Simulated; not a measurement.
# The interstitial N_i (void) in SiO2 (P3_121) at charge +1

Wanted: the geometry of N_i (void) at charge +1 in SiO2 (P3_121), and the states that it brings. We take a cell of 72 host atoms with 1 N put in.

Program: an electronic-structure code. Level of theory: plane-wave PAW DFT, r2SCAN; relaxation and single points of a defect supercell at fixed charge in a uniform background. Results are calculated unless marked as measured.

**1. The starting structure**

The cell holds 73 atoms: 24 Si, 48 O and 1 N. Its edges and angles: a = 9.842 Å, b = 9.842 Å, c = 10.833 Å, α = 90.0°, β = 90.0°, γ = 120.0°. It derives from SiO2 (space group P3_121). Nearest the centre at fractional (1.000, 0.173, 0.083): N73 at 0.00 Å, O54 at 2.26 Å, O6 at 2.26 Å, O59 at 2.27 Å, O7 at 2.27 Å, O13 at 2.39 Å, O44 at 2.39 Å, Si1 at 2.47 Å. The cell carries charge +1.

Structure file:

```xyz
73
Lattice="9.8422 0.0000 0.0000 -4.9211 8.5236 0.0000 0.0000 0.0000 10.8331" Properties=species:S:1:pos:R:3 pbc="T T T"
Si    1.3066    2.2631    0.0000
Si   -1.1539    1.9987    3.6110
Si    2.3079    0.0000    1.8055
O     0.3072    1.7610    4.2497
O     0.7818    3.6474    0.6387
O    -1.0891    3.1152    2.4442
O     1.3715    1.1466    1.1668
O     3.2424    0.6144    2.9723
O     2.7678    2.5008    4.7778
Si    1.3066    2.2631    5.4165
Si   -1.1539    1.9987    9.0276
Si    2.3079    0.0000    7.2220
O     0.3072    1.7610    9.6663
O     0.7818    3.6474    6.0552
O    -1.0891    3.1152    7.8608
O     1.3715    1.1466    6.5833
O     3.2424    0.6144    8.3889
O     2.7678    2.5008   10.1944
Si   -1.1539    6.5249    0.0000
Si   -3.6145    6.2605    3.6110
Si   -0.1527    4.2618    1.8055
O    -2.1533    6.0228    4.2497
O    -1.6787    7.9092    0.6387
O    -3.5496    7.3770    2.4442
O    -1.0891    5.4084    1.1668
O     0.7818    4.8762    2.9723
O     0.3072    6.7626    4.7778
Si   -1.1539    6.5249    5.4165
Si   -3.6145    6.2605    9.0276
Si   -0.1527    4.2618    7.2220
O    -2.1533    6.0228    9.6663
O    -1.6787    7.9092    6.0552
O    -3.5496    7.3770    7.8608
O    -1.0891    5.4084    6.5833
O     0.7818    4.8762    8.3889
O     0.3072    6.7626   10.1944
Si    6.2277    2.2631    0.0000
Si    3.7672    1.9987    3.6110
Si    7.2290    0.0000    1.8055
O     5.2283    1.7610    4.2497
O     5.7029    3.6474    0.6387
O     3.8320    3.1152    2.4442
O     6.2926    1.1466    1.1668
O     8.1635    0.6144    2.9723
O     7.6889    2.5008    4.7778
Si    6.2277    2.2631    5.4165
Si    3.7672    1.9987    9.0276
Si    7.2290    0.0000    7.2220
O     5.2283    1.7610    9.6663
O     5.7029    3.6474    6.0552
O     3.8320    3.1152    7.8608
O     6.2926    1.1466    6.5833
O     8.1635    0.6144    8.3889
O     7.6889    2.5008   10.1944
Si    3.7672    6.5249    0.0000
Si    1.3066    6.2605    3.6110
Si    4.7684    4.2618    1.8055
O     2.7678    6.0228    4.2497
O     3.2424    7.9092    0.6387
O     1.3715    7.3770    2.4442
O     3.8320    5.4084    1.1668
O     5.7029    4.8762    2.9723
O     5.2283    6.7626    4.7778
Si    3.7672    6.5249    5.4165
Si    1.3066    6.2605    9.0276
Si    4.7684    4.2618    7.2220
O     2.7678    6.0228    9.6663
O     3.2424    7.9092    6.0552
O     1.3715    7.3770    7.8608
O     3.8320    5.4084    6.5833
O     5.7029    4.8762    8.3889
O     5.2283    6.7626   10.1944
N     8.9886    1.4785    0.9028
```

Screening for the image-charge correction: ε∞ = (2.49, 2.49, 2.52), ε0 = (4.64, 4.64, 4.86), computed on the host (DFPT, PBEsol, on the r2SCAN cell), and a cell off the functional's own equilibrium shifts the ionic part.

The cell's shortest repeat is 9.8 Å.

**2. Relaxing the atoms, r2SCAN**

Random displacements of about 0.05 Å break the site symmetry at the start, so that the relaxation can reach a distorted minimum if there is one. Forces are taken at one point at (¼, ¼, ¼). The cell holds 1 electron fewer than the neutral one, with a uniform background that keeps it neutral on the whole.

The input, qp1.relax/input.yaml:

```yaml
crystal:
  lattice:
    - [4.92110207, 0.0, 0.0]
    - [-2.46055103, 4.2617994, 0.0]
    - [0.0, 0.0, 5.41653476]
  atoms:
    - { symbol: Si, position: [0.53102872, 0.53102872, 0.0] }
    - { symbol: Si, position: [0.0, 0.46897128, 0.66666667] }
    - { symbol: Si, position: [0.46897128, 0.0, 0.33333333] }
    - { symbol: O, position: [0.26903805, 0.413213, 0.78458424] }
    - { symbol: O, position: [0.586787, 0.85582505, 0.11791757] }
    - { symbol: O, position: [0.14417495, 0.73096195, 0.4512509] }
    - { symbol: O, position: [0.413213, 0.26903805, 0.21541576] }
    - { symbol: O, position: [0.73096195, 0.14417495, 0.5487491] }
    - { symbol: O, position: [0.85582505, 0.586787, 0.88208243] }
  supercell: [2, 2, 2]
  defects:
    - { interstitial: { symbol: "N", position: [1.0, 0.173454, 0.083333] } }
total_charge: 1
basis:
  ecutwfc: 500
  xc_grid: 2
hamiltonian:
  xc: r2scan
  pseudopotentials: { kind: paw, paw: { folder: soft_1 } }
kpoints:
  mp_grid: { grid: [1, 1, 1], shift: [0.25, 0.25, 0.25] }
scf:
  occupations: { method: fixed }
  max_iter: 100
output:
  forces: true
  charged_corrections: { epsilon: [2.49, 2.49, 2.52], static_epsilon: [4.64, 4.64, 4.86] }
relax:
  f_tol: 0.02
  max_steps: 80
  random_displacement: { amplitude: 0.05, seed: 8319 }
checkpoint:
  write: "../qp1.relax.run"
  compress: false
  write_wavefunctions: true
  write_every: 100000
```

Run with:

```sh
$ dft run input.yaml --threads 4 --pin off --max-ram 15073MiB --backend cpu --events-out ev --progress --plain --runs-dir out
```

Numbers of over 12 decimals in the logs are rounded to 6 here.

The log of the run:

```text
[... repeated set-up lines and file paths are left out, and long positions are rounded to six places ...]
Engine: dft, x86_64-unknown-linux-gnu
Pseudopotentials: kind: paw
Pseudopotential: Si, paw, valence charge 4, recommended cutoff 500 eV (meta_gga), soft_1/Si.paw
Pseudopotential: O, paw, valence charge 6, recommended cutoff 500 eV (meta_gga), soft_1/O.paw
Pseudopotential: N, paw, valence charge 5, recommended cutoff 500 eV (meta_gga), soft_1/N.paw
Functional definition: r2SCAN
  parameter k0 = 0.174
  parameter k1 = 0.065
  parameter a1 = 4.9479
  exchange = r2scan_x(k0 = k0, k1 = k1, a1 = a1)
  correlation = r2scan_c
Crystal: 73 atoms, lattice volume = 908.797 Å³
Basis set: ecut = 500 eV, 23025 PW (Γ), exchange–correlation on 144×144×160 points (8 copies of the dense FFT grid, shifted against one another)
Bands: 267, of which v1, the nominal top of the filled ones, is band 194 counted from 1 (193 counted from 0)
Symmetry: 1 space group operations
k-points: 1
Non-local potential: Si, projectors of the file, l = 0: 2, l = 1: 2, l = 2: 1
Non-local potential: O, projectors of the file, l = 0: 2, l = 1: 2, l = 2: 1
Non-local potential: N, projectors of the file, l = 0: 2, l = 1: 2, l = 2: 1
PAW form: soft (Blöchl's): semilocal exchange-correlation on the pseudo side does not see the compensation charge
PAW frozen core: Si, regenerated for the run's functional (the file was generated under x = pbe(κ = 0.804, μ = 0.219515), c = pbe(β = 0.066725))
PAW frozen core: O, regenerated for the run's functional (the file was generated under x = pbe(κ = 0.804, μ = 0.219515), c = pbe(β = 0.066725))
PAW frozen core: N, regenerated for the run's functional (the file was generated under x = pbe(κ = 0.804, μ = 0.219515), c = pbe(β = 0.066725))
PAW one-centre angular grid: Si, 302 points (default); XC on 160 Gauss nodes
PAW one-centre angular grid: O, 302 points (default); XC on 160 Gauss nodes
PAW one-centre angular grid: N, 302 points (default); XC on 160 Gauss nodes
Initial density: superposition of atomic densities (chi_scale 0.1, normalization cell, long waves kept (reshape's long-wave potential 0.04 eV rms))
Initial wavefunctions: pseudopotential atomic-orbital guess
Functional: x = r2scan, c = r2scan; τ floored in thin density (d = 2e-4 eV/Å³)
SCF iter   1: F=—  HF=-43133.836415 eV  |F-HF|=—  |Δ(HF+E_count)|=         —  Δρ=1.40e-1  dr2=1.61e2  dr2_τ=1.75e1  ethr=3.10e-3  ⟨swp⟩=5.0  Hψ=867  notcnv=0  defer=71
preconditioner: auto → Resta (q_TF=auto, 2.367 Å⁻¹)  ε∞=2.6  [insulator: Δε(μ)=0.718 eV  Ē_g=19.103 eV  n_scr=212 (ndim 8)  ℏωp=24.2 eV  f_vac=0.005  ε∞_Penn≈2.6]
SCF iter   2: F=—  HF=-43096.716398 eV  |F-HF|=—  |Δ(HF+E_count)|=    3.71e1  Δρ=5.18e-2  dr2=1.61e1  dr2_τ=4.49e0  ethr=3.10e-3  ⟨swp⟩=4.0  Hψ=624  notcnv=0  defer=71
SCF iter   3: F=—  HF=-43100.061461 eV  |F-HF|=—  |Δ(HF+E_count)|=    3.35e0  Δρ=3.26e-2  dr2=8.79e0  dr2_τ=9.66e-1  ethr=3.10e-3  ⟨swp⟩=4.0  Hψ=427  notcnv=0  defer=71
SCF iter   4: F=—  HF=-43099.295147 eV  |F-HF|=—  |Δ(HF+E_count)|=   7.66e-1  Δρ=1.47e-2  dr2=1.04e0  dr2_τ=1.37e-1  ethr=2.27e-3  ⟨swp⟩=3.0  Hψ=426  notcnv=0  defer=71
SCF iter   5: F=—  HF=-43099.507265 eV  |F-HF|=—  |Δ(HF+E_count)|=   2.12e-1  Δρ=6.36e-3  dr2=3.45e-1  dr2_τ=3.24e-2  ethr=2.69e-4  ⟨swp⟩=2.0  Hψ=423  notcnv=0  defer=71
SCF iter   6: F=—  HF=-43099.474069 eV  |F-HF|=—  |Δ(HF+E_count)|=   3.32e-2  Δρ=2.48e-3  dr2=3.91e-2  dr2_τ=3.36e-3  ethr=8.89e-5  ⟨swp⟩=3.0  Hψ=350  notcnv=0  defer=71
SCF iter   7: F=—  HF=-43099.477142 eV  |F-HF|=—  |Δ(HF+E_count)|=   3.07e-3  Δρ=2.07e-3  dr2=1.85e-2  dr2_τ=1.51e-3  ethr=1.01e-5  ⟨swp⟩=3.0  Hψ=425  notcnv=0  defer=71
SCF iter   8: F=—  HF=-43099.478885 eV  |F-HF|=—  |Δ(HF+E_count)|=   1.74e-3  Δρ=8.87e-4  dr2=5.34e-3  dr2_τ=3.14e-4  ethr=4.78e-6  ⟨swp⟩=2.0  Hψ=203  notcnv=0  defer=71
SCF iter   9: F=—  HF=-43099.479824 eV  |F-HF|=—  |Δ(HF+E_count)|=   9.39e-4  Δρ=2.65e-4  dr2=8.31e-4  dr2_τ=3.60e-5  ethr=1.38e-6  ⟨swp⟩=2.0  Hψ=203  notcnv=0  defer=71
SCF iter  10: F=—  HF=-43099.479822 eV  |F-HF|=—  |Δ(HF+E_count)|=   1.99e-6  Δρ=1.51e-4  dr2=9.24e-5  dr2_τ=5.62e-6  ethr=2.14e-7  ⟨swp⟩=2.0  Hψ=348  notcnv=0  defer=71
SCF iter  11: F=-43099.479826 eV  HF=-43099.479829 eV  |F-HF|=2.61e-6  |Δ(HF+E_count)|=   6.90e-6  Δρ=3.83e-5  dr2=7.87e-6  dr2_τ=7.21e-7  ethr=2.58e-9  ⟨swp⟩=4.0  Hψ=982  notcnv=0
SCF 1 converged in 11 iterations: F = -43099.479826 eV  dr2 = 7.87e-6
  greatest PAW one-centre occupation: 0.879 electrons in one spin orbital (limit 2), on the N atom at site 72 (counted from 0), in its partial waves of l = 0
relax step   1: F+E_penalty+E_count = -43099.47982597 eV  Δ(F+E_penalty+E_count) = +0.000e0 eV  max|allowed force component| = 3.921e0 eV/Å  Δτ_max = 0.0000 Å  (11 SCF iters, dr2 threshold 1.00e-5 eV, accepted)
[... the SCF cycles and remarks between the steps are left out from here to the last step ...]
relax step   2: F+E_penalty+E_count = -43101.55499475 eV  Δ(F+E_penalty+E_count) = -2.075e0 eV  max|allowed force component| = 3.017e0 eV/Å  Δτ_max = 0.1966 Å  (7 SCF iters, dr2 threshold 1.00e-4 eV, accepted)
relax step   3: F+E_penalty+E_count = -43103.39366869 eV  Δ(F+E_penalty+E_count) = -1.839e0 eV  max|allowed force component| = 1.589e0 eV/Å  Δτ_max = 0.1952 Å  (7 SCF iters, dr2 threshold 1.00e-4 eV, accepted)
relax step   4: F+E_penalty+E_count = -43104.02638121 eV  Δ(F+E_penalty+E_count) = -6.327e-1 eV  max|allowed force component| = 8.564e-1 eV/Å  Δτ_max = 0.1924 Å  (7 SCF iters, dr2 threshold 1.00e-4 eV, accepted)
relax step   5: F+E_penalty+E_count = -43104.41555044 eV  Δ(F+E_penalty+E_count) = -3.892e-1 eV  max|allowed force component| = 6.079e-1 eV/Å  Δτ_max = 0.2000 Å  (6 SCF iters, dr2 threshold 1.00e-4 eV, accepted)
relax step   6: F+E_penalty+E_count = -43104.50884236 eV  Δ(F+E_penalty+E_count) = -9.329e-2 eV  max|allowed force component| = 2.586e-1 eV/Å  Δτ_max = 0.0384 Å  (5 SCF iters, dr2 threshold 1.00e-4 eV, accepted)
relax step   7: F+E_penalty+E_count = -43104.45796830 eV  Δ(F+E_penalty+E_count) = +5.087e-2 eV  max|allowed force component| = 7.459e-1 eV/Å  Δτ_max = 0.2000 Å  (8 SCF iters, dr2 threshold 1.21e-5 eV, rejected (line search))
relax step   8: F+E_penalty+E_count = -43104.58308681 eV  Δ(F+E_penalty+E_count) = -7.424e-2 eV  max|allowed force component| = 1.704e-1 eV/Å  Δτ_max = 0.0965 Å  (9 SCF iters, accepted)
relax step   9: F+E_penalty+E_count = -43104.59705373 eV  Δ(F+E_penalty+E_count) = -1.397e-2 eV  max|allowed force component| = 4.027e-2 eV/Å  Δτ_max = 0.0401 Å  (7 SCF iters, dr2 threshold 5.25e-6 eV, accepted)
SCF iter   1: F=—  HF=-43104.593845 eV  |F-HF|=—  |Δ(HF+E_count)|=         —  Δρ=9.91e-4  dr2=5.72e-3  dr2_τ=6.81e-2  ethr=1.64e-5  ⟨swp⟩=5.0  Hψ=531  notcnv=0  defer=71
SCF iter   2: F=—  HF=-43104.597471 eV  |F-HF|=—  |Δ(HF+E_count)|=   3.63e-3  Δρ=5.82e-4  dr2=2.13e-3  dr2_τ=9.12e-5  ethr=1.47e-6  ⟨swp⟩=2.0  Hψ=463  notcnv=0  defer=71
SCF iter   3: F=—  HF=-43104.597132 eV  |F-HF|=—  |Δ(HF+E_count)|=   3.39e-4  Δρ=2.31e-4  dr2=3.05e-4  dr2_τ=4.94e-5  ethr=5.50e-7  ⟨swp⟩=2.0  Hψ=396  notcnv=0  defer=71
SCF iter   4: F=—  HF=-43104.597084 eV  |F-HF|=—  |Δ(HF+E_count)|=   4.84e-5  Δρ=9.13e-5  dr2=3.50e-5  dr2_τ=4.04e-6  ethr=7.86e-8  ⟨swp⟩=2.0  Hψ=394  notcnv=0  defer=67
SCF iter   5: F=—  HF=-43104.597860 eV  |F-HF|=—  |Δ(HF+E_count)|=   7.76e-4  Δρ=3.75e-5  dr2=1.11e-5  dr2_τ=1.32e-6  ethr=9.01e-9  ⟨swp⟩=2.0  Hψ=394  notcnv=0  defer=67
SCF iter   6: F=—  HF=-43104.597858 eV  |F-HF|=—  |Δ(HF+E_count)|=   2.13e-6  Δρ=1.54e-5  dr2=1.64e-6  dr2_τ=1.46e-7  ethr=2.87e-9  ⟨swp⟩=2.0  Hψ=394  notcnv=0  defer=67
SCF iter   7: F=—  HF=-43104.597858 eV  |F-HF|=—  |Δ(HF+E_count)|=   4.47e-7  Δρ=5.23e-6  dr2=1.81e-7  dr2_τ=1.21e-8  ethr=4.22e-10  ⟨swp⟩=2.0  Hψ=394  notcnv=0  defer=67
SCF iter   8: F=-43104.597858 eV  HF=-43104.597858 eV  |F-HF|=3.04e-9  |Δ(HF+E_count)|=   3.19e-8  Δρ=1.46e-6  dr2=1.39e-8  dr2_τ=1.50e-9  ethr=2.58e-11  ⟨swp⟩=4.0  Hψ=804  notcnv=0
SCF 10 converged in 8 iterations: F = -43104.597858 eV  dr2 = 1.39e-8
relax step  10: F+E_penalty+E_count = -43104.59785757 eV  Δ(F+E_penalty+E_count) = -8.038e-4 eV  max|allowed force component| = 1.966e-2 eV/Å  Δτ_max = 0.0116 Å  (8 SCF iters, accepted)
NSCF: frozen V_eff on 1 k-points
the band table was solved once a step of the walk had ended and its energy, with any forces and stress, was formed, with the checks that follow a solve (1466 applications of the Hamiltonian). They found nothing against the state; [...]
iter 1 solved again at ethr=3.62e-12 eV; its pass at ethr=3.10e-3 eV (dr2=1.40e-8 eV) is discarded
SCF iter   1: F=—  HF=-43104.597858 eV  |F-HF|=—  |Δ(HF+E_count)|=         —  Δρ=1.46e-6  dr2=1.39e-8  dr2_τ=1.50e-9  ethr=3.62e-12  ⟨swp⟩=2.0  Hψ=939  notcnv=0
SCF iter   2: F=-43104.597858 eV  HF=-43104.597858 eV  |F-HF|=2.11e-10  |Δ(HF+E_count)|=   1.86e-9  Δρ=5.80e-7  dr2=2.31e-9  dr2_τ=3.73e-10  ethr=3.58e-12  ⟨swp⟩=4.0  Hψ=660  notcnv=0
SCF 11 converged in 2 iterations: F = -43104.597858 eV  dr2 = 2.31e-9
NSCF: frozen V_eff on 1 k-points
the band table was solved once a step of the walk had ended and its energy, with any forces and stress, was formed, with the checks that follow a solve (935 applications of the Hamiltonian). They found nothing against the state; [...]
SCF converged after 2 iterations
Free energy (F): -43104.597858 eV
Harris-Foulkes:  -43104.597858 eV  (|F-HF|=2.11e-10)
Internal energy: -43104.597858 eV  (E = F + TS)
E sigma→0 (E₀):  -43104.597858 eV
Fermi energy:    3.763667 eV
--- Per-component energies (eV) ---
  E_band       = -1934.309553
  E_kinetic    = 9502.414800
  E_local      = -23654.187145  (includes V_loc(G=0)·N_el)
  E_nonlocal   = 3023.488988
  E_hartree    = 8687.286311
  E_xc         = -4767.527670
  E_vxc        = -6288.136704  (∫ρ·V_xc dr)
  E_paw        = -20529.396828  (= ΣΔE_a)
  E_vpaw       = -2285.347545  (= ΣTr[D̂ρ^β])
  E_aug_tail   = 0.013562  (compensation charges beyond the density's cutoff)
  E_vtau       = 392.872183  (kinetic-family band-sum trace: ∫τ·v_τ [+ j·A + Jᵃ·Aᵃ] dr)
  E_ewald      = -15363.292744
  E_core_change = -3.397133  (= ΣΔE_core)
  E_smearing   = -0.000000  (= −TS)
  E_closure    = -0.000000  (closes the sum)
  E_deformation_potential = 11.970995  (in the stress; not in F)
  Σ components = -43104.597858   (vs F -43104.597858, Δ=0.00e0)
--- Forces (eV/Å), atoms counted from 1 ---
  atom   1  Si     0.01125519     0.00025346     0.00059108
  atom   2  Si    -0.00484449    -0.00702691     0.01036648
  [... 2 atoms left out ...]
  atom   5  O     -0.00349030    -0.00361480     0.00093579
  atom   6  O      0.00615073     0.00530176     0.00398319
  atom   7  O     -0.00234223    -0.00238684    -0.00246367
  [... 5 atoms left out ...]
  atom  13  O     -0.00355878    -0.00088225     0.00653294
  [... 25 atoms left out ...]
  atom  39  Si    -0.00115109    -0.00407355    -0.00240883
  [... 4 atoms left out ...]
  atom  44  O      0.00147794     0.00222351    -0.00620012
  [... 9 atoms left out ...]
  atom  54  O     -0.00484940    -0.00379806    -0.00340928
  [... 4 atoms left out ...]
  atom  59  O      0.00083209     0.00325108     0.00646479
  [... 13 atoms left out ...]
  atom  73  N      0.00344402    -0.00940036     0.00144318
  max |Σ_I F_I| component: 2.54e-3 eV/Å
--- Charged-cell corrections in eV (Makov–Payne, q = +1.000 e, ε = [4.640, 4.640, 4.860]) ---
  F (periodic)     = -43104.597858  (uncorrected; the corrections below are reported, never added to it)
  E_corr1          = +0.447975  (monopole, q²α_M/2ε̄L, of the cell on which ε is isotropic)
  F Makov-Payne    = -43104.149883  (F + E_corr1; no measured alignment; for a localised charge, not one spread in a band: unchecked)
  no potential alignment in this run, which stands beside a crystal: run the host's input off dft write-host-input, and read the two finished runs by dft place-levels (neither reads a slab, a wire or a sheet, whose cell leaves a vacuum)
--- Band table (eV) ---
  k-point 0: bands = ["-19.6114", "-18.6848", "-17.9815", "-17.9020", [... 259 left out ...] "14.9582", "14.9980", "15.0333", "15.0866"]
--- Relaxed structure (10 steps of the walk, 9 accepted, 0 SCFs on fresh bases) ---
  F+E_penalty+E_count = -43104.59785757 eV   max|allowed force component| = 1.966e-2 eV/Å
  atoms:
    - { symbol: Si, position: [0.278365, 0.263379, -0.001062] }
    - { symbol: Si, position: [-0.015444, 0.224028, 0.329320] }
    [... 2 atoms left out ...]
    - { symbol: O, position: [0.320119, 0.430734, 0.060196] }
    - { symbol: O, position: [0.060987, 0.339268, 0.193938] }
    - { symbol: O, position: [0.214783, 0.129325, 0.103263] }
    [... 5 atoms left out ...]
    - { symbol: O, position: [0.157386, 0.217844, 0.882741] }
    [... 25 atoms left out ...]
    - { symbol: Si, position: [0.721464, -0.015310, 0.167195] }
    [... 4 atoms left out ...]
    - { symbol: O, position: [0.842468, 0.060199, 0.283386] }
    [... 9 atoms left out ...]
    - { symbol: O, position: [0.939165, 0.278714, 0.972062] }
    [... 4 atoms left out ...]
    - { symbol: O, position: [0.785224, 0.914370, 0.062965] }
    [... 13 atoms left out ...]
    - { symbol: N, position: [0.000765, 0.219034, 0.083225] }
```

The job ended after 3.2 min (4 threads of Intel Xeon Platinum 8259CL at 2.50GHz (Skylake/Cascade Lake), shared host; peak memory 2.2 GiB).

The steps of the relaxation:

```
step  energy less that of the first step (eV)  largest force component (eV/Å)
   1                                   0.0000                          3.9210
   2                                  -2.0752                          3.0169
   3                                  -3.9138                          1.5890
   4                                  -4.5466                          0.8564
   5                                  -4.9357                          0.6079
   6                                  -5.0290                          0.2586
   7                                  -4.9781                          0.7459
   8                                  -5.1033                          0.1704
   9                                  -5.1172                          0.0403
  10                                  -5.1180                          0.0197
```

Relaxation step 7 was tried and not accepted.

The atoms that moved most (Å, from the sites as typed, ahead of the random displacement, the mean shift of all atoms taken out):

```
atom      dx      dy      dz  length
 N73  -0.213   0.382   0.001   0.438
  O6   0.024  -0.230  -0.341   0.412
 O54   0.187  -0.131   0.339   0.408
 O45  -0.099   0.162  -0.221   0.291
 O15  -0.092   0.164   0.217   0.287
  O5   0.253   0.018   0.016   0.254
 O43  -0.137  -0.209  -0.016   0.250
 O44  -0.164  -0.108   0.100   0.220
```

The largest force component ends at 0.0197 eV/Å, within the tolerance of 0.02 eV/Å. The energy fell by 5.12 eV, counted from the randomly displaced start.

Neighbours of N73 at the end:

```
atom  distance (Å)
  O6         1.578
 O54         1.587
 O13         2.667
  O7         2.669
 O44         2.672
 Si2         2.673
Si11         2.674
 O59         2.679
 Si1         2.701
Si39         2.714
Si21         2.716
Si37         2.724
```

[end of part 1 of 2]

[Logs are printed without paths, hosts, clocks, repeated set-up lines and the standing remarks that a program may print on its own settings, such as how far it seeks lower states.]

[Hosts, paths, dates, database ids (printed as entryN), source tags and the programs' standing remarks are cut or masked in the printed files.]

[A defect's name tells the site on which it was built; relaxed atoms can leave that site.]

[For some hosts the program warned that the k-mesh of the response run may be too coarse for force constants and the static dielectric constant; such warnings are not shown here.]
